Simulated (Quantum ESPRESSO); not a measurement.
**Angle-resolved view of monolayer T-PtS2, strain +2 %**

Wanted: the bands by layer, the work function or ionisation potential, and valence spectra of monolayer T-PtS2, strain +2 %. Spin–orbit coupling is left out of the bands unless a step names it.

Calculated with Quantum ESPRESSO 7.5; DFT, PBEsol, plane waves, ultrasoft GBRV pseudopotentials, scalar-relativistic.

## 1. The structure

The cell holds 3 atoms: 2 S and 1 Pt. Its edges and angles: a = 3.614 Å, b = 3.614 Å, c = 17.288 Å, α = 90.0°, β = 90.0°, γ = 120.0°. It derives from PtS2. How the cell was made: sheets cut from a layered crystal; 1 sheet; biaxial strain (%): 2. Regions: L1, 1 atom (1 S); L2, 1 atom (1 Pt); L3, 1 atom (1 S). Vacuum lies along c.

## 2. Relaxing the atoms

Levels and vacuum steps follow bond lengths, so the atoms are relaxed first. A dispersion term is on.

relax.in

```
&control
  calculation = 'relax'
  prefix = 'pes'
  outdir = './tmp'
  pseudo_dir = './pp'
  tprnfor = .true.
  nstep = 45
  forc_conv_thr = 0.00117
/
&system
  ibrav = 0
  nat = 3
  ntyp = 2
  ecutwfc = 40.0
  ecutrho = 200.0
  occupations = 'smearing'
  nbnd = 22
  smearing = 'fd'
  degauss = 0.00147
  vdw_corr = 'dft-d3'
  dftd3_version = 4
/
&electrons
  conv_thr = 1.8e-08
  mixing_beta = 0.3
  electron_maxstep = 120
  mixing_mode = 'local-TF'
/
&ions
/
ATOMIC_SPECIES
S 32.0600 s_pbesol_v1.4.uspp.F.UPF
Pt 195.0840 pt_pbesol_v1.4.uspp.F.UPF
CELL_PARAMETERS angstrom
 3.614064000 0.000000000 0.000000000
 -1.807032000 3.129871235 0.000000000
 0.000000000 0.000000000 17.287615200
ATOMIC_POSITIONS crystal
S 0.333333333 0.666666667 0.566163412
Pt 0.000000000 0.000000000 0.500000000
S 0.666666667 0.333333333 0.433836588
K_POINTS automatic
6 6 1 0 0 0
```

Command:

```bash
OMP_NUM_THREADS=1 mpirun -n 4 pw.x -nk 4 -in relax.in > relax.out
```

What it wrote:

```text
Program PWSCF v.7.5 starts

     This program is part of the open-source Quantum ESPRESSO suite
     for quantum simulation of materials; please cite
         "P. Giannozzi et al., J. Phys.:Condens. Matter 21 395502 (2009);
         "P. Giannozzi et al., J. Phys.:Condens. Matter 29 465901 (2017);
         "P. Giannozzi et al., J. Chem. Phys. 152 154105 (2020);
          URL
     in publications or presentations arising from this work. More details at

     Parallel version (MPI & OpenMP), running on       4 processor cores
     Number of MPI processes:                 4
     Threads/MPI process:                     1

     MPI processes distributed on     1 nodes
     130926 MiB available memory on the printing compute node when the environment starts

     Current dimensions of program PWSCF are:
     Max number of different atomic species (ntypx) = 10
     Max number of k-points (npk) =  40000
     Max angular momentum in pseudopotentials (lmaxx) =  4
     Message from routine setup:
     using ibrav=0 with symmetry is DISCOURAGED, use correct ibrav instead

     K-points division:     npool     =       4
     Subspace diagonalization in iterative solution of the eigenvalue problem:
     a serial algorithm will be used

     G-vector sticks info
     --------------------
     sticks:   dense  smooth     PW     G-vecs:    dense   smooth      PW
     Sum         649     511    151                63087    45113    7435

     Using Slab Decomposition

     bravais-lattice index     =            0
     lattice parameter (alat)  =       6.8296  a.u.
     unit-cell volume          =    1319.6355 (a.u.)^3
     number of atoms/cell      =            3
     number of atomic types    =            2
     number of electrons       =        28.00
     number of Kohn-Sham states=           22
     kinetic-energy cutoff     =      40.0000  Ry
     charge density cutoff     =     200.0000  Ry
     scf convergence threshold =      1.8E-08
     mixing beta               =       0.3000
     number of iterations used =            8  local-TF  mixing
     energy convergence thresh.=      1.0E-04
     force convergence thresh. =      1.2E-03
     Exchange-correlation= SLA  PW   PSX  PSC
                           (   1   4  10   8   0   0   0)
     nstep                     =           45

     celldm(1)=   6.829591  celldm(2)=   0.000000  celldm(3)=   0.000000
     celldm(4)=   0.000000  celldm(5)=   0.000000  celldm(6)=   0.000000

     crystal axes: (cart. coord. in units of alat)
               a(1) = (   1.000000   0.000000   0.000000 )
               a(2) = (  -0.500000   0.866025   0.000000 )
               a(3) = (   0.000000   0.000000   4.783428 )

     reciprocal axes: (cart. coord. in units 2 pi/alat)
               b(1) = (  1.000000  0.577350 -0.000000 )
               b(2) = (  0.000000  1.154701  0.000000 )
               b(3) = (  0.000000 -0.000000  0.209055 )

     PseudoPot. # 1 for S  read from file:
     ./pp/s_pbesol_v1.4.uspp.F.UPF
     Pseudo is Ultrasoft + core correction, Zval =  6.0
     Generated by new atomic code, or converted to UPF format
     Using radial grid of  907 points,  6 beta functions with:
                l(1) =   0
                l(2) =   0
                l(3) =   1
                l(4) =   1
                l(5) =   2
                l(6) =   2
     Q(r) pseudized with  8 coefficients,  rinner =    1.300   1.300   1.300
                                                       1.300   1.300

     PseudoPot. # 2 for Pt read from file:
     ./pp/pt_pbesol_v1.4.uspp.F.UPF
     Pseudo is Ultrasoft + core correction, Zval = 16.0
     Generated by new atomic code, or converted to UPF format
     Using radial grid of  985 points,  6 beta functions with:
                l(1) =   0
                l(2) =   0
                l(3) =   1
                l(4) =   1
                l(5) =   2
                l(6) =   2
     Q(r) pseudized with  8 coefficients,  rinner =    1.300   1.300   1.300
                                                       1.300   1.300

     atomic species   valence    mass     pseudopotential
     S                 6.00    32.06000     S ( 1.00)
     Pt               16.00   195.08400     Pt( 1.00)

     12 Sym. Ops., with inversion, found

   Cartesian axes

     site n.     atom                  positions (alat units)
         1        S      tau(   1) = (  -0.0000000   0.5773503   2.7082020  )
         2        Pt     tau(   2) = (   0.0000000   0.0000000   2.3917140  )
         3        S      tau(   3) = (   0.5000000   0.2886751   2.0752261  )

     --------------------------------------------
     DFT-D3 Dispersion Correction (3-body terms):
     --------------------------------------------
       Reference C6 values for interpolation:

         atom   Coordination number   C6
         S          0.000           268.01
         S          0.995           261.99
         S          1.990           251.62
         Pt         0.000           782.29
         Pt         1.919           692.72
         Pt         6.667           673.75

       Values used:

         atom   Coordination number  R0_AB[au]  C6      C8
         S          3.391            3.128    251.62  12327.25
         Pt         6.147            3.168    673.75  70061.90
         S          3.391            3.128    251.62  12327.25

         Molecular C6 ( Ry / a.u.^6 ) =      3322.79

     number of k points=     7  Fermi-Dirac smearing, width (Ry)=  0.0015
                       cart. coord. in units 2pi/alat
        k(    1) = (   0.0000000   0.0000000   0.0000000), wk =   0.0555556
        k(    2) = (   0.0000000   0.1924501   0.0000000), wk =   0.3333333
        k(    3) = (   0.0000000   0.3849002   0.0000000), wk =   0.3333333
        k(    4) = (   0.0000000  -0.5773503   0.0000000), wk =   0.1666667
        k(    5) = (   0.1666667   0.2886751   0.0000000), wk =   0.3333333
        k(    6) = (   0.1666667   0.4811252   0.0000000), wk =   0.6666667
        k(    7) = (   0.3333333   0.5773503   0.0000000), wk =   0.1111111

     Dense  grid:    63087 G-vectors     FFT dimensions: (  32,  32, 150)

     Smooth grid:    45113 G-vectors     FFT dimensions: (  27,  27, 135)

     Estimated max dynamical RAM per process >      97.37 MB

     Estimated total dynamical RAM >     343.29 MB

     Initial potential from superposition of free atoms

     starting charge      27.4999, renormalised to      28.0000

     negative rho (up, down):  1.802E-01 0.000E+00
     Starting wfcs are   20 randomized atomic wfcs +    2 random wfcs

     total cpu time spent up to now is        2.2 secs

[...]
Forces acting on atoms (cartesian axes, Ry/au):

     atom    1 type  1   force =     0.00000000    0.00000000    0.00505907
     atom    2 type  2   force =     0.00000000   -0.00000000    0.00000000
     atom    3 type  1   force =     0.00000000    0.00000000   -0.00505907

     Total force =     0.007155     Total SCF correction =     0.000000
     Energy error            =      1.6E-04 Ry
     Gradient error          =      5.1E-03 Ry/Bohr

     number of scf cycles    =   3
     number of bfgs steps    =   2

     energy             old  =    -258.7018168749 Ry
     energy             new  =    -258.7019805121 Ry

     CASE: energy            _new < energy            _old

     new trust radius        =       0.0184453661 bohr
     new conv_thr            =       0.0000000003 Ry

ATOMIC_POSITIONS (crystal)
S                0.3333333330        0.6666666670        0.5674466306
Pt              -0.0000000000        0.0000000000        0.5000000000
S                0.6666666670        0.3333333330        0.4325533694

     XML data file
     NEW-OLD atomic charge density approx. for the potential

[...]
per-process dynamical memory:    56.4 Mb

     Self-consistent Calculation

[...]
Threshold (ethr) on eigenvalues was too large:
     Diagonalizing with lowered threshold

[...]
total energy              =    -258.70207893 Ry
[...]
iteration #  3     ecut=    40.00 Ry     beta= 0.30
     Davidson diagonalization with overlap
     ethr =  2.82E-08,  avg # of iterations =  2.0

[...]
total cpu time spent up to now is       56.7 secs

     total energy              =    -258.70207986 Ry
     estimated scf accuracy    <       0.00000050 Ry

     iteration #  4     ecut=    40.00 Ry     beta= 0.30
     Davidson diagonalization with overlap
     ethr =  1.79E-09,  avg # of iterations =  4.0

     negative rho (up, down):  1.704E-01 0.000E+00

     total cpu time spent up to now is       58.6 secs

     total energy              =    -258.70208005 Ry
     estimated scf accuracy    <       0.00000005 Ry

     iteration #  5     ecut=    40.00 Ry     beta= 0.30
     Davidson diagonalization with overlap
     ethr =  1.87E-10,  avg # of iterations =  2.0

     negative rho (up, down):  1.704E-01 0.000E+00

     total cpu time spent up to now is       60.3 secs

     total energy              =    -258.70208006 Ry
     estimated scf accuracy    <       0.00000003 Ry

     iteration #  6     ecut=    40.00 Ry     beta= 0.30
     Davidson diagonalization with overlap
     ethr =  1.19E-10,  avg # of iterations =  1.0

     negative rho (up, down):  1.704E-01 0.000E+00

     total cpu time spent up to now is       62.0 secs

     total energy              =    -258.70208005 Ry
     estimated scf accuracy    <       0.00000001 Ry

     iteration #  7     ecut=    40.00 Ry     beta= 0.30
     Davidson diagonalization with overlap
     ethr =  4.56E-11,  avg # of iterations =  1.6

     negative rho (up, down):  1.704E-01 0.000E+00

     total cpu time spent up to now is       63.7 secs

     total energy              =    -258.70208004 Ry
     estimated scf accuracy    <          7.8E-09 Ry

     iteration #  8     ecut=    40.00 Ry     beta= 0.30
     Davidson diagonalization with overlap
     ethr =  2.79E-11,  avg # of iterations =  2.0

     negative rho (up, down):  1.704E-01 0.000E+00

     total cpu time spent up to now is       65.6 secs

     total energy              =    -258.70208004 Ry
     estimated scf accuracy    <          2.1E-09 Ry

     iteration #  9     ecut=    40.00 Ry     beta= 0.30
     Davidson diagonalization with overlap
     ethr =  7.48E-12,  avg # of iterations =  1.1

     negative rho (up, down):  1.705E-01 0.000E+00

     total cpu time spent up to now is       66.7 secs

     total energy              =    -258.70208004 Ry
     estimated scf accuracy    <          8.1E-10 Ry

     iteration # 10     ecut=    40.00 Ry     beta= 0.30
     Davidson diagonalization with overlap
     ethr =  2.88E-12,  avg # of iterations =  2.0

     negative rho (up, down):  1.705E-01 0.000E+00

     total cpu time spent up to now is       67.5 secs

     End of self-consistent calculation

          k = 0.0000 0.0000 0.0000 (  5585 PWs)   bands (ev):

[...]
3.5270   3.8240   4.3596   4.3609   5.7853   6.2237

          k = 0.0000 0.1925 0.0000 (  5618 PWs)   bands (ev):

[...]
4.1595   4.4854   4.7664   4.9993   5.7982   6.4651

          k = 0.0000 0.3849 0.0000 (  5658 PWs)   bands (ev):

[...]
3.7802   5.4217   5.6139   5.9137   6.5718   7.3392

          k = 0.0000-0.5774 0.0000 (  5650 PWs)   bands (ev):

   -54.7555 -54.7424 -54.5546 -14.2854 -13.9758  -8.2842  -6.9185  -5.8085
    -5.6329  -4.1835  -4.1318  -4.1105  -3.5072  -3.0894   0.8827   1.2133
     3.7198   4.8733   6.6700   7.1804   7.6727   7.6916

          k = 0.1667 0.2887 0.0000 (  5617 PWs)   bands (ev):

   -54.7481 -54.7415 -54.5554 -15.0676 -13.7744  -7.2553  -7.1975  -6.5017
    -5.6634  -5.5759  -3.9925  -2.6683  -2.4041  -1.7501   0.2094   0.3191
     4.9038   5.1227   5.1354   6.0231   6.2391   7.0468

          k = 0.1667 0.4811 0.0000 (  5646 PWs)   bands (ev):

   -54.7532 -54.7446 -54.5546 -14.3149 -13.9572  -7.8076  -7.0265  -6.2799
    -5.4540  -5.3720  -4.1427  -3.7841  -3.1078  -2.3028   0.3804   0.7234
     4.4452   5.9543   6.5144   6.8784   7.4035   7.8800

          k = 0.3333 0.5774 0.0000 (  5649 PWs)   bands (ev):

   -54.7503 -54.7503 -54.5543 -14.0162 -14.0162  -7.4029  -7.0741  -7.0741
    -5.2980  -5.2980  -4.4182  -3.9925  -2.6272  -2.6272   0.3262   0.3262
     5.1470   7.2441   7.2441   7.2856   7.3938   8.1249

     the Fermi energy is    -0.5739 ev

!    total energy              =    -258.70208004 Ry
     estimated scf accuracy    <          3.9E-11 Ry
     smearing contrib. (-TS)   =       0.00000000 Ry
     internal energy E=F+TS    =    -258.70208004 Ry

     The total energy is F=E-TS. E is the sum of the following terms:
     one-electron contribution =    -940.96849880 Ry
     hartree contribution      =     473.46432308 Ry
     xc contribution           =     -73.27986634 Ry
     ewald contribution        =     282.12478042 Ry
     DFT-D3 Dispersion         =      -0.04281839 Ry

     convergence has been achieved in  10 iterations

     negative rho (up, down):  1.705E-01 0.000E+00

     Forces acting on atoms (cartesian axes, Ry/au):

     atom    1 type  1   force =     0.00000000    0.00000000    0.00034149
     atom    2 type  2   force =     0.00000000   -0.00000000    0.00000000
     atom    3 type  1   force =     0.00000000    0.00000000   -0.00034149

     Total force =     0.000483     Total SCF correction =     0.000009
     Energy error            =      1.0E-04 Ry
     Gradient error          =      3.4E-04 Ry/Bohr

     bfgs converged in   4 scf cycles and   3 bfgs steps
     (criteria: energy <  1.0E-04 Ry, force <  1.2E-03 Ry/Bohr)

     End of BFGS Geometry Optimization

     Final energy             =    -258.7020800356 Ry

     File ./tmp/pes.bfgs deleted, as requested
Begin final coordinates

ATOMIC_POSITIONS (crystal)
S                0.3333333330        0.6666666670        0.5674466306
Pt              -0.0000000000        0.0000000000        0.5000000000
S                0.6666666670        0.3333333330        0.4325533694
End final coordinates

     XML data file, charge density, pseudopotentials, collected wavefunctions

     Called by init_run:

     Called by electrons:

     Called by c_bands:

     Called by *egterg:

     Called by h_psi:
                                        0.00s GPU  (     333 calls)

     General routines

     Parallel routines

=------------------------------------------------------------------------------=
   JOB DONE.
=------------------------------------------------------------------------------=
```

It took 69 s on 4 MPI ranks of Intel Xeon at 2.70GHz, shared host.

Relaxation path:

| step | energy less that of the first step (eV) | largest force (eV/Å) |
| --- | --- | --- |
| 1 | 0.0000 | 0.2874 |
| 2 | -0.0030 | 0.2118 |
| 3 | -0.0052 | 0.1301 |
| 4 | -0.0065 | 0.0088 |

The atoms that moved most (Å):

```csv
atom,dx,dy,dz,length
S3,0.000,0.000,-0.022,0.022
S1,0.000,0.000,0.022,0.022
```

The relaxed structure:

```
CELL_PARAMETERS angstrom
3.61406 0.00000 0.00000
-1.80703 3.12987 0.00000
0.00000 0.00000 17.28761
ATOMIC_POSITIONS crystal
S 0.33333 0.66667 0.56745
Pt 0.00000 0.00000 0.50000
S 0.66667 0.33333 0.43255
```

A gap read on the k-mesh alone can miss the band edges.

This step gave:

* free energy: -3519.8211 eV
* Fermi energy: -0.5739 eV
* gap on the k-mesh: 1.946 eV

The relaxation ends 2.2 meV an atom lower, with a largest force of 0.0088 eV/Å.

[end of part 1 of 3]

[Logs are printed without paths, hosts, clocks, repeated set-up lines and the standing remarks that a program may print on its own settings, such as how far it seeks lower states.]

[Hosts, paths, dates, database ids (printed as entryN), source tags and the programs' standing remarks are cut or masked in the printed files.]

[Maps of the electrostatic potential energy from the unnamed code leave out the sawtooth potential of an applied field or a dipole correction, so their vacuum need not be flat; work functions include it.]
